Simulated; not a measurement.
Entries from a set of simulations; values are calculated unless marked as measured.

### Liquid 72SiO2-16K2O-12SrO (mol %) at 1500 K (92 atoms): cost and accuracy of settings

The cell holds 92 atoms: 23 Si, 10 K, 4 Sr and 55 O. Its edges and angles: a = 11.292 Å, b = 11.292 Å, c = 11.292 Å, α = 90.0°, β = 90.0°, γ = 90.0°. 92 atoms (23 Si, 10 K, 4 Sr, 55 O) placed at random at 2.62 g/cm^3, melted at 4000 K for 10 ps at fixed volume with the Morse and Coulomb pair potential with partial charges (Pedone, Malavasi, Menziani, Cormack and Segre, J. Phys. Chem. B 110, 11780 (2006)). Snapshot at the end of a hold of 10 ps at 1500 K and fixed volume.

```
method                                           : Kohn-Sham DFT, PBE, PAW (set soft_2), plane waves (and 3 further levels or steps)
program                                          : unnamed code
settings of one run                              : cutoff 420 eV, 1×1×1 k-mesh, fixed occupations
cost                                             : 5 runs, 4.5 min in all on 8 threads of Arm Neoverse V2, shared host (the runs of this entry)
notes                                            : One k-point samples the zone, so gaps and level spacings can miss the band edges. The program’s warnings: xc potential rough in thin density. At 92 atoms the run with support functions low takes roughly 7.3 times the time of plane waves (whose run also made extra analyses, so the like-for-like ratio is larger), in 14 SCF cycles against 11. Between filled and empty levels lie 1.71 eV (at Γ alone); a semilocal functional tends to put such gaps too low. In a disordered cell it changes from sample to sample and from frame to frame. The pressure of 7.7 GPa is that of one thermal frame, in which the classical model’s bond lengths enter as well as the volume, without the kinetic term.
free energy per atom                             : -820.2547 eV/atom
pressure                                         : 7.685 GPa
r.m.s. force component                           : 2.96 eV/Å
spacing of highest filled and lowest empty level : 1.71 eV
wall time of the 5 DFT runs                      : 4.5 min
```

Tightening the reference moves its forces by 0.025 % with a cutoff of 500 eV, within the tolerance. No finished run tests a denser k-mesh on its own, so convergence there is open. Of the other numerical variants, support functions low (0.028 %) stays within 1 % of the reference. Among the changes of functional, dispersion, potentials or spin set against this reference, functional r2SCAN (500 eV) moves the forces most, by 171 meV/Å r.m.s. (5.8 %).

[Logs are printed without paths, hosts, clocks, repeated set-up lines and the standing remarks that a program may print on its own settings, such as how far it seeks lower states.]

[Hosts, paths, dates, database ids (printed as entryN), source tags and the programs' standing remarks are cut or masked in the printed files.]
